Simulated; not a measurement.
**Effective band structure of TmPd3**

Wanted: the spectral function A(k,E) of TmPd3 along the parent's path. Spin–orbit coupling is left out of the bands unless a step names it.

Method: DFT, LDA+U, plane-wave PAW, default files, scalar-relativistic.

In doubt: a part-filled 4f shell, where there is one, can sit in one of many states, so energies may not be the lowest and differences between runs may mislead; derivatives with an open 4f shell can jump between states, which bears on forces and vibrations.

## (1) Starting point

The structure is cubic, space group Pm-3m (No. 221). Conventional cell: a = 4.038 Å, b = 4.038 Å, c = 4.038 Å, α = 90.00°, β = 90.00°, γ = 90.00°. Nearest to Tm lie 12 Pd at 2.86 Å. Nearest to Pd lie 8 Pd at 2.86 Å and 4 Tm at 2.86 Å. Farther neighbours are not listed.

As a file:

```cif
data_structure
_symmetry_space_group_name_H-M 'Pm-3m'
_symmetry_Int_Tables_number 221
_cell_length_a 4.0380
_cell_length_b 4.0380
_cell_length_c 4.0380
_cell_angle_alpha 90.000
_cell_angle_beta 90.000
_cell_angle_gamma 90.000
_cell_volume 65.84
loop_
_atom_site_label
_atom_site_type_symbol
_atom_site_symmetry_multiplicity
_atom_site_Wyckoff_symbol
_atom_site_fract_x
_atom_site_fract_y
_atom_site_fract_z
_atom_site_occupancy
Tm1 Tm 1 a 0.00000 0.00000 0.00000 1
Pd1 Pd 3 c 0.50000 0.50000 0.00000 1
```

## (2) Unfolding onto the small cell

The supercell folds the bands of 4 small cells together. Projecting each state on the small cell's wave vectors undoes that and gives the initial-state part of what angle-resolved photoemission maps, without matrix elements.

The input, input.yaml:

```yaml
crystal:
  lattice:
    - [4.038, 0.0, 0.0]
    - [0.0, 4.038, 0.0]
    - [0.0, 0.0, 4.038]
  atoms:
    - { symbol: Tm, position: [0.0, 0.0, 0.0], spin: 2.0 }
    - { symbol: Pd, position: [0.5, 0.5, 0.0] }
    - { symbol: Pd, position: [0.5, 0.0, 0.5] }
    - { symbol: Pd, position: [0.0, 0.5, 0.5] }
magnetization:
  spin_polarized: true
kpoints:
  mp_grid: { grid: [8, 8, 8] }
  band_path:
    path:
      - [[0.0, 0.0, 0.0], [0.0, 0.5, 0.0], [0.5, 0.5, 0.0], [0.0, 0.0, 0.0], [0.5, 0.5, 0.5], [0.0, 0.5, 0.0]]
      - [[0.5, 0.5, 0.5], [0.5, 0.5, 0.0]]
    npoints: 8
scf:
  occupations: { method: fermi_dirac, width: 0.05 }
  n_extra_bands: 10
hamiltonian:
  xc: lda
  pseudopotentials: { kind: paw }
  hubbard: [{ species: Tm, l: f, u_eff: 6 }]
output:
  forces: true
  stress: true
  dos:
    projected: true
    de: 0.05
    e_range: [-30, 12]
    nscf_kmesh: { grid: [12, 12, 12] }
  fatbands: true
  eigenstates:
    kpoints:
      - [0.0, 0.0, 0.0]
      - [0.0, 0.08333333, 0.0]
      - [0.0, 0.16666667, 0.0]
      - [0.0, 0.25, 0.0]
      - [0.0, 0.33333333, 0.0]
      - [0.0, 0.41666667, 0.0]
      # [... 44 more points ...]
      - [0.16666667, 0.0, 0.0]
      - [0.08333333, 0.0, 0.0]
    e_range: [-9.0, 4.0]
    unfold: { supercell_matrix: [[-1, 1, 1], [1, -1, 1], [1, 1, -1]] }
```

On the command line:

```bash
dft run input.yaml --threads 4 --pin off --max-ram 10240MiB --backend cpu --events-out ev --progress --plain --runs-dir out
```

Numbers of over 12 decimals in the logs are rounded to 6 here.

The program printed:

```text
Tm: projections on atomic orbitals take those of the free atom [Kr 4d10] 4f13 5s2 5p6 5d0 6s2, of charge +0.00 (hamiltonian.pseudopotentials.projection_atoms); the dataset's partial waves leave at most 2.0e-4 of an orbital's norm unspanned inside its sphere
Pd: projections on atomic orbitals take those of the free atom [Ar 3d10] 4s2 4p6 4d10, of charge +0.00 (hamiltonian.pseudopotentials.projection_atoms); the dataset's partial waves leave at most 1.0e-5 of an orbital's norm unspanned inside its sphere
scf.n_extra_bands = 10 over 39 filled bands (N_el = 77.0): the run solves 49 bands
Engine: dft, x86_64-unknown-linux-gnu
Pseudopotentials: kind: paw
Pseudopotential: Tm, paw, valence charge 23, recommended cutoff 420 eV (normal), Tm.paw
Pseudopotential: Pd, paw, valence charge 18, recommended cutoff 420 eV (normal), Pd.paw
Functional definition: SPW92
  exchange = slater_x
  correlation = pw_c
Crystal: 4 atoms, lattice volume = 65.841 Å³
Basis set: ecut = 420 eV, 1309 PW (Γ)
Bands: 49, of which v1, the nominal top of the filled ones, is band 39 counted from 1 (38 counted from 0)
Symmetry: 48 space group operations
Space group: Pm-3m (ITA 221), of the structure as read, at distance tolerance 4.0e-5 Å
Magnetic group: BNS 221.92 (UNI 1594), of the structure as read, at distance tolerance 4.0e-5 Å
k-points: 35 of 512
Non-local potential: Tm, projectors of the file, l = 0: 3, l = 1: 2, l = 2: 2, l = 3: 3
Non-local potential: Pd, projectors of the file, l = 0: 2, l = 1: 2, l = 2: 2, l = 3: 1
PAW form: soft (Blöchl's): semilocal exchange-correlation on the pseudo side does not see the compensation charge
PAW frozen core: Tm, regenerated for the run's functional, and the local potential with it (the file was generated under x = pbe(κ = 0.804, μ = 0.219515), c = pbe(β = 0.066725))
PAW frozen core: Pd, regenerated for the run's functional, and the local potential with it (the file was generated under x = pbe(κ = 0.804, μ = 0.219515), c = pbe(β = 0.066725))
PAW one-centre angular grid: Tm, 590 points (default); XC on 64 Gauss nodes
PAW one-centre angular grid: Pd, 590 points (default); XC on 64 Gauss nodes
Initial density: superposition of atomic densities (chi_scale 0.1, normalization cell, long waves kept (reshape's long-wave potential 0.00 eV rms))
Initial wavefunctions: pseudopotential atomic-orbital guess
Functional: x = slater, c = lda
SCF iter   1: F=—  HF=-33247.352496 eV  |F-HF|=—  |Δ(HF+E_count)|=         —  Δρ=2.52e-1 (↑2.30e-1 ↓2.52e-1)  dr2=2.80e2  dr2_m=1.56e0  M=1.336 μB ∫|m|=1.374 μB  β_m=0.30  ethr=3.10e-3  ⟨swp⟩=5.7  Hψ=13799  notcnv=0  defer=7
preconditioner: auto → Kerker (q_TF=auto, 2.800 Å⁻¹)  [metal: Δε(μ)=0.027 eV  Ē_g=12.388 eV  σ=0.050 eV  W_gap=0.13  n_scr=26 (ndim 8)  ℏωp=32.7 eV  f_vac=0.000  D(μ)=3.43/eV (n_scr^D=26)]
spin=Collinear: Kerker preconditioning applied to the charge; magnetization (m = ρ↑ − ρ↓) channel mixes plain (no charge-response kernel on spin).
SCF iter   2: F=—  HF=-33218.737387 eV  |F-HF|=—  |Δ(HF+E_count)|=    2.86e1  Δρ=3.83e-2 (↑3.83e-2 ↓3.71e-2)  dr2=3.32e0  dr2_m=2.42e-3  M=1.827 μB ∫|m|=1.827 μB  β_m=0.31  ethr=3.10e-3  ⟨swp⟩=3.3  Hψ=9358  notcnv=0  defer=4
SCF iter   3: F=—  HF=-33217.766829 eV  |F-HF|=—  |Δ(HF+E_count)|=   9.71e-1  Δρ=2.22e-2 (↑2.17e-2 ↓2.22e-2)  dr2=1.16e0  dr2_m=7.92e-3  M=1.773 μB ∫|m|=1.773 μB  β_m=0.33  ethr=3.10e-3  ⟨swp⟩=2.4  Hψ=6239  notcnv=0
SCF iter   4: F=—  HF=-33217.524669 eV  |F-HF|=—  |Δ(HF+E_count)|=   2.42e-1  Δρ=1.84e-2 (↑1.45e-2 ↓1.84e-2)  dr2=3.60e-1  dr2_m=1.60e-2  M=1.867 μB ∫|m|=1.867 μB  β_m=0.64  ethr=1.51e-3  ⟨swp⟩=1.8  Hψ=4627  notcnv=0  defer=1
SCF iter   5: F=—  HF=-33217.731853 eV  |F-HF|=—  |Δ(HF+E_count)|=   2.07e-1  Δρ=3.13e-2 (↑5.59e-3 ↓3.13e-2)  dr2=5.02e-1  dr2_m=1.24e-1  M=2.023 μB ∫|m|=2.023 μB  β_m=0.70  ethr=4.67e-4  ⟨swp⟩=2.3  Hψ=6300  notcnv=0
SCF iter   6: F=—  HF=-33217.973188 eV  |F-HF|=—  |Δ(HF+E_count)|=   2.41e-1  Δρ=1.02e-2 (↑9.41e-3 ↓1.02e-2)  dr2=1.21e-1  dr2_m=2.64e-3  M=2.016 μB ∫|m|=2.060 μB  β_m=0.68  ethr=4.67e-4  ⟨swp⟩=3.4  Hψ=7837  notcnv=0
SCF iter   7: F=—  HF=-33217.927229 eV  |F-HF|=—  |Δ(HF+E_count)|=   4.60e-2  Δρ=8.97e-3 (↑2.56e-3 ↓8.97e-3)  dr2=6.70e-2  dr2_m=1.04e-2  M=2.019 μB ∫|m|=2.071 μB  β_m=0.84  ethr=1.57e-4  ⟨swp⟩=2.9  Hψ=7622  notcnv=0
SCF iter   8: F=—  HF=-33217.938502 eV  |F-HF|=—  |Δ(HF+E_count)|=   1.13e-2  Δρ=4.76e-3 (↑9.44e-4 ↓4.76e-3)  dr2=2.19e-2  dr2_m=3.00e-3  M=2.022 μB ∫|m|=2.050 μB  β_m=0.92  ethr=8.70e-5  ⟨swp⟩=2.6  Hψ=6302  notcnv=0
SCF iter   9: F=—  HF=-33217.945816 eV  |F-HF|=—  |Δ(HF+E_count)|=   7.31e-3  Δρ=1.96e-3 (↑3.63e-4 ↓1.96e-3)  dr2=4.35e-3  dr2_m=5.09e-4  M=2.023 μB ∫|m|=2.030 μB  β_m=0.96  ethr=2.84e-5  ⟨swp⟩=2.1  Hψ=7058  notcnv=0
SCF iter  10: F=—  HF=-33217.949915 eV  |F-HF|=—  |Δ(HF+E_count)|=   4.10e-3  Δρ=1.24e-3 (↑1.44e-4 ↓1.24e-3)  dr2=8.05e-4  dr2_m=2.57e-4  M=2.020 μB ∫|m|=2.020 μB  β_m=0.88  ethr=5.65e-6  ⟨swp⟩=2.0  Hψ=6385  notcnv=0
SCF iter  11: F=—  HF=-33217.950652 eV  |F-HF|=—  |Δ(HF+E_count)|=   7.37e-4  Δρ=5.00e-4 (↑3.85e-5 ↓5.00e-4)  dr2=1.43e-4  dr2_m=3.72e-5  M=2.019 μB ∫|m|=2.019 μB  β_m=0.94  ethr=1.04e-6  ⟨swp⟩=2.0  Hψ=5774  notcnv=0
SCF iter  12: F=—  HF=-33216.344230 eV  |F-HF|=—  |Δ(HF+E_count)|=         —  Δρ=1.39e-1 (↑7.74e-2 ↓1.39e-1)  dr2=2.29e0  dr2_m=7.04e0  M=0.445 μB ∫|m|=0.656 μB  β_m=0.94  ethr=1.86e-7  ⟨swp⟩=2.2  Hψ=6120  notcnv=0
Mixer restart at iter 12: flushing history
SCF iter  13: F=—  HF=-33218.428582 eV  |F-HF|=—  |Δ(HF+E_count)|=    2.08e0  Δρ=1.65e-2 (↑1.65e-2 ↓1.33e-2)  dr2=3.57e-1  dr2_m=4.87e-3  M=0.539 μB ∫|m|=0.751 μB  β_m=0.92  ethr=1.86e-7  ⟨swp⟩=8.3  Hψ=19923  notcnv=0
SCF iter  14: F=—  HF=-33221.548872 eV  |F-HF|=—  |Δ(HF+E_count)|=    3.12e0  Δρ=9.11e-2 (↑9.11e-2 ↓3.58e-2)  dr2=8.24e0  dr2_m=5.03e-1  M=0.949 μB ∫|m|=1.083 μB  β_m=0.62  ethr=1.86e-7  ⟨swp⟩=6.0  Hψ=18036  notcnv=0  recentre
SCF iter  15: F=—  HF=-33217.515092 eV  |F-HF|=—  |Δ(HF+E_count)|=    4.03e0  Δρ=2.81e-2 (↑2.81e-2 ↓6.97e-3)  dr2=8.36e-1  dr2_m=7.26e-2  M=0.793 μB ∫|m|=0.971 μB  β_m=0.48  ethr=1.86e-7  ⟨swp⟩=8.4  Hψ=19870  notcnv=0
SCF iter  16: F=—  HF=-33217.497666 eV  |F-HF|=—  |Δ(HF+E_count)|=   1.74e-2  Δρ=2.07e-2 (↑2.07e-2 ↓8.88e-3)  dr2=3.13e-1  dr2_m=4.78e-2  M=0.930 μB ∫|m|=1.042 μB  β_m=0.57  ethr=1.86e-7  ⟨swp⟩=7.0  Hψ=17431  notcnv=0
SCF iter  17: F=—  HF=-33217.442585 eV  |F-HF|=—  |Δ(HF+E_count)|=   5.51e-2  Δρ=1.71e-2 (↑1.71e-2 ↓4.85e-3)  dr2=1.64e-1  dr2_m=2.81e-2  M=0.956 μB ∫|m|=1.055 μB  β_m=0.55  ethr=1.86e-7  ⟨swp⟩=4.1  Hψ=12222  notcnv=0  defer=1
SCF iter  18: F=—  HF=-33217.512012 eV  |F-HF|=—  |Δ(HF+E_count)|=   6.94e-2  Δρ=8.59e-3 (↑8.59e-3 ↓2.28e-3)  dr2=3.79e-2  dr2_m=1.60e-2  M=0.965 μB ∫|m|=1.045 μB  β_m=0.62  ethr=1.86e-7  ⟨swp⟩=6.0  Hψ=14631  notcnv=0
SCF iter  19: F=—  HF=-33217.525166 eV  |F-HF|=—  |Δ(HF+E_count)|=   1.32e-2  Δρ=6.62e-3 (↑6.62e-3 ↓5.04e-3)  dr2=3.81e-3  dr2_m=2.03e-2  M=1.029 μB ∫|m|=1.068 μB  β_m=0.80  ethr=1.86e-7  ⟨swp⟩=3.8  Hψ=9753  notcnv=0
SCF iter  20: F=—  HF=-33217.538679 eV  |F-HF|=—  |Δ(HF+E_count)|=   1.35e-2  Δρ=3.85e-3 (↑3.85e-3 ↓3.23e-3)  dr2=2.48e-4  dr2_m=7.54e-3  M=1.094 μB ∫|m|=1.094 μB  β_m=0.90  ethr=1.86e-7  ⟨swp⟩=3.0  Hψ=7930  notcnv=0
SCF iter  21: F=—  HF=-33217.545084 eV  |F-HF|=—  |Δ(HF+E_count)|=   6.41e-3  Δρ=1.88e-3 (↑1.26e-3 ↓1.88e-3)  dr2=2.82e-4  dr2_m=1.47e-3  M=1.146 μB ∫|m|=1.146 μB  β_m=0.95  ethr=1.86e-7  ⟨swp⟩=2.5  Hψ=5716  notcnv=0
SCF iter  22: F=—  HF=-33217.546304 eV  |F-HF|=—  |Δ(HF+E_count)|=   1.22e-3  Δρ=1.81e-3 (↑4.85e-4 ↓1.81e-3)  dr2=1.02e-3  dr2_m=7.76e-4  M=1.165 μB ∫|m|=1.166 μB  β_m=0.80  ethr=1.86e-7  ⟨swp⟩=3.2  Hψ=7990  notcnv=0
Symmetry: 16 space group operations
k-points: 75 of 512
Initial density: handed on by an earlier stage of this run
SCF iter   1: F=—  HF=-33217.972246 eV  |F-HF|=—  |Δ(HF+E_count)|=         —  Δρ=1.49e-2 (↑1.78e-4 ↓1.49e-2)  dr2=3.19e-2  dr2_m=3.39e-2  M=2.018 μB ∫|m|=2.028 μB  ethr=1.30e-6  ⟨swp⟩=7.5  Hψ=44333  notcnv=0  defer=316
iteration 1: the SCF starts in the orbital order of the open f shells that the search before it chose, by its bands or by converging an SCF in each of two, with that order's moments; the next order that was found lies 400 meV higher
preconditioner: auto → Kerker (q_TF=auto, 2.800 Å⁻¹)  [metal: Δε(μ)=0.065 eV  Ē_g=11.726 eV  σ=0.050 eV  W_gap=0.30  n_scr=26 (ndim 8)  ℏωp=32.7 eV  f_vac=0.000  D(μ)=1.96/eV (n_scr^D=18)]
spin=Collinear: Kerker preconditioning applied to the charge; magnetization (m = ρ↑ − ρ↓) channel mixes plain (no charge-response kernel on spin).
SCF iter   2: F=—  HF=-33218.023983 eV  |F-HF|=—  |Δ(HF+E_count)|=   5.17e-2  Δρ=9.61e-3 (↑5.79e-3 ↓9.61e-3)  dr2=2.05e-1  dr2_m=3.30e-3  M=2.016 μB ∫|m|=2.029 μB  β_m=0.30  ethr=1.30e-6  ⟨swp⟩=4.8  Hψ=26150  notcnv=0
SCF iter   3: F=—  HF=-33217.982909 eV  |F-HF|=—  |Δ(HF+E_count)|=   4.11e-2  Δρ=1.80e-3 (↑1.57e-3 ↓1.80e-3)  dr2=1.88e-2  dr2_m=5.11e-5  M=2.019 μB ∫|m|=2.030 μB  β_m=0.31  ethr=1.30e-6  ⟨swp⟩=4.2  Hψ=21258  notcnv=0  defer=211
SCF iter   4: F=—  HF=-33217.979921 eV  |F-HF|=—  |Δ(HF+E_count)|=   2.99e-3  Δρ=1.03e-3 (↑9.94e-4 ↓1.03e-3)  dr2=7.04e-3  dr2_m=6.53e-6  M=2.021 μB ∫|m|=2.032 μB  β_m=0.42  ethr=1.30e-6  ⟨swp⟩=2.0  Hψ=11447  notcnv=0  defer=212
SCF iter   5: F=—  HF=-33217.978196 eV  |F-HF|=—  |Δ(HF+E_count)|=   1.73e-3  Δρ=6.97e-4 (↑5.16e-4 ↓6.97e-4)  dr2=1.01e-3  dr2_m=7.27e-5  M=2.021 μB ∫|m|=2.032 μB  β_m=0.60  ethr=1.30e-6  ⟨swp⟩=2.0  Hψ=11741  notcnv=0  defer=212
SCF iter   6: F=—  HF=-33217.978207 eV  |F-HF|=—  |Δ(HF+E_count)|=   1.11e-5  Δρ=7.74e-4 (↑2.10e-4 ↓7.74e-4)  dr2=2.92e-4  dr2_m=8.41e-5  M=2.021 μB ∫|m|=2.031 μB  β_m=0.80  ethr=1.30e-6  ⟨swp⟩=2.2  Hψ=11650  notcnv=0  defer=212
SCF iter   7: F=—  HF=-33217.978348 eV  |F-HF|=—  |Δ(HF+E_count)|=   1.41e-4  Δρ=4.33e-4 (↑4.02e-4 ↓4.33e-4)  dr2=5.72e-4  dr2_m=9.99e-7  M=2.021 μB ∫|m|=2.031 μB  β_m=0.64  ethr=3.79e-7  ⟨swp⟩=2.0  Hψ=12429  notcnv=0  defer=212
SCF iter   8: F=—  HF=-33217.978264 eV  |F-HF|=—  |Δ(HF+E_count)|=   8.46e-5  Δρ=9.95e-5 (↑5.21e-5 ↓9.95e-5)  dr2=1.30e-5  dr2_m=1.53e-6  M=2.021 μB ∫|m|=2.031 μB  β_m=0.79  ethr=3.79e-7  ⟨swp⟩=2.0  Hψ=9440  notcnv=0  defer=212
SCF iter   9: F=—  HF=-33217.978274 eV  |F-HF|=—  |Δ(HF+E_count)|=   9.76e-6  Δρ=4.38e-5 (↑1.57e-5 ↓4.38e-5)  dr2=2.42e-6  dr2_m=2.36e-7  M=2.021 μB ∫|m|=2.032 μB  β_m=0.90  ethr=1.69e-8  ⟨swp⟩=2.5  Hψ=12021  notcnv=0  defer=212
SCF iter  10: F=—  HF=-33217.978274 eV  |F-HF|=—  |Δ(HF+E_count)|=   1.30e-7  Δρ=1.50e-5 (↑5.17e-6 ↓1.50e-5)  dr2=1.84e-7  dr2_m=3.01e-8  M=2.021 μB ∫|m|=2.032 μB  β_m=0.95  ethr=3.15e-9  ⟨swp⟩=2.0  Hψ=12341  notcnv=0  defer=212
SCF iter  11: F=-33217.978274 eV  HF=-33217.978274 eV  |F-HF|=2.92e-9  |Δ(HF+E_count)|=   2.53e-8  Δρ=3.48e-6 (↑1.31e-6 ↓3.48e-6)  dr2=1.15e-8  dr2_m=1.90e-9  M=2.021 μB ∫|m|=2.032 μB  ethr=1.30e-10  ⟨swp⟩=10.4  Hψ=36122  notcnv=0
SCF 1 converged in 11 iterations: F = -33217.978274 eV  dr2 = 1.15e-8
  greatest PAW one-centre occupation: 0.998 electrons in one spin orbital (limit 2), on the Pd atom at site 1 (counted from 0), in its partial waves of l = 0
NSCF: frozen V_eff on 50 k-points
NSCF: frozen V_eff on 196 k-points
[...]
SCF converged after 33 iterations (22 of them in the search for the orbital order of the open f shells)
Magnetization: 2.0211 μB (39.5105 up, 37.4895 down)
Absolute magnetization: 2.0245 μB (∫|ρ↑−ρ↓|, with the PAW one-centre terms)
Spin contamination: 0.0373 ħ² per cell (⟨S²⟩ above its minimum at these occupations)
Per-site moments (μB) at R_I (Å): [(1.951506, 1.177810), (0.022664, 1.177810), (0.013687, 1.177810), (0.013687, 1.177810)]
Free energy (F): -33217.978274 eV
Harris-Foulkes:  -33217.978274 eV  (|F-HF|=2.92e-9)
Internal energy: -33217.961562 eV  (E = F + TS)
E sigma→0 (E₀):  -33217.969918 eV
Entropy (-TS):   -0.016712 eV (-4.178 meV/atom)
Fermi energy:    18.753877 eV
--- Per-component energies (eV) ---
  E_band       = -358.360012
  E_kinetic    = 1919.051727
  E_local      = -10494.652538  (includes V_loc(G=0)·N_el)
  E_nonlocal   = 2098.834770
  E_hartree    = 4287.043097
  E_xc         = -679.383159
  E_vxc        = -844.057556  (∫ρ·V_xc dr)
  E_hubbard    = 0.288186  (on-site DFT+U / exact-exchange correction)
  E_vhub       = -35.594649  (the Hubbard potential's part of the band-sum identity)
  E_paw        = -18160.606963  (= ΣΔE_a)
  E_vpaw       = -1576.023847  (= ΣTr[D̂ρ^β])
  E_aug_tail   = 0.000485  (compensation charges beyond the density's cutoff)
  E_ewald      = -12192.607142
  E_core_change = 4.069975  (= ΣΔE_core)
  E_smearing   = -0.016712  (= −TS)
  E_closure    = -0.000000  (closes the sum)
  Σ components = -33217.978274   (vs F -33217.978274, Δ=0.00e0)
--- Forces (eV/Å), atoms counted from 1 ---
  atom   1  Tm    -0.00000000     0.00000000     0.00000000
  atom   2  Pd     0.00000000     0.00000000     0.00000000
  atom   3  Pd     0.00000000    -0.00000000     0.00000000
  atom   4  Pd     0.00000000    -0.00000000     0.00000000
  max |Σ_I F_I| component: 5.98e-29 eV/Å
--- Stress (GPa, compression-positive) ---
       -5.969570       0.000000       0.000000
        0.000000      -5.969570       0.000000
        0.000000       0.000000      -5.843851
  P = ⅓ Tr σ = -5.9277 GPa (-59.277 kbar)
--- Band table (eV; the first three rows and the last of 150) ---
  k-point 0 ↑: bands = [... 35 lower, 18.3815, 18.8262, 18.8262, 18.8309, 22.4509, 22.4535, 22.4535, 22.7624, ... 6 higher]
  k-point 1 ↑: bands = [... 35 lower, 18.2790, 18.5017, 18.5017, 18.8312, 21.1788, 22.4020, 22.4020, 22.7361, ... 6 higher]
  k-point 2 ↑: bands = [... 35 lower, 17.7870, 17.8489, 18.0178, 18.8320, 19.5189, 22.0268, 22.0268, 22.4568, ... 6 higher]
  k-point 74 ↓: bands = [... 35 lower, 18.5067, 19.0911, 19.0911, 19.6655, 20.6730, 20.6876, 20.6876, 21.7911, ... 6 higher]
Occupation matrices written to <dir>
```

Wall time 77 s (4 threads of Intel Xeon 6975P-C (Granite Rapids), shared host); peak memory 1.2 GiB; 4.7 min of CPU time.

In the SCF lines HF is the Harris–Foulkes energy and dr2 the Hartree energy of the density residual, in eV; the loop may stop once dr2 is under the threshold and the program's other checks hold. Hψ counts applications of the Hamiltonian.

This step gave:

```
free energy                                    : -33217.9783 eV
energy at zero smearing                        : -33217.9699 eV
smearing term TS                               : 0.01671 eV
Fermi energy                                   : 18.75 eV
magnetization                                  : 2.021 μB
absolute magnetization                         : 2.024 μB
site moments                                   : 1.952, 0.02266, 0.01369, 0.01369 μB
symmetry operations                            : 16
pressure                                       : -5.928 GPa
zero of energy                                 : Fermi level
share of occupied states in no projected shell : 0.0118 of the occupied states in the window
DOS at the Fermi level                         : 2.464 states/eV/cell
```

A(k,E), total, spin up over k along the path and E. Zero: Fermi level.

Ten even steps from '_' (0.03 eV⁻¹) to '@' (2.57 eV⁻¹), each cell a mean:
```
____....::::..............__..________....::::....__....::..
____..::::__..______..____..____________....::::--::....____
__________..__________....________________..::::____________
__________..______________________________..::______________
__________..______________________________..________________
__________......__________________________....________......
________::::====....______________________::::::......::--==
----::::--==::----::..........::----::....--..::....__..--::
==========..__..--==::::::--++++====++++++..__....::::--::__
--==****::______..--====++##**==----==####==------::::::____
@@%%==::______......--====--++%%@@@@##**==========--::::..__
....--::__________::++##++--::............--------****..____
____..::..______::======++::..________..______..++++====____
____..--**--::--++==::..::::..______......____::::..::++==::
____..----******::..______::__________::======::______..++**
____::..__..::..____________::______..::......__________..::
__..::______________________::..____::..____________________
::==..........................==------......................
%%**++====================++++**%%##++======================
::::::..........::..........::::::::::::::::::::::..........
::::::::::::::::::::::::::::::::::::::::::::::::::::::::::::
____________________________________________________________
```
Columns: k along the path (Å⁻¹) from 0 to 6.98 (not evenly spaced); rows upwards: E (eV) from -8.72 to 3.46.

(Continued in part 2 of 2.)

[Logs are printed without paths, hosts, clocks, repeated set-up lines and the standing remarks that a program may print on its own settings, such as how far it seeks lower states.]

[Hosts, paths, dates, database ids (printed as entryN), source tags and the programs' standing remarks are cut or masked in the printed files.]

[Maps of the electrostatic potential energy from the program leave out the sawtooth potential of an applied field or a dipole correction, so their vacuum need not be flat; work functions include it.]
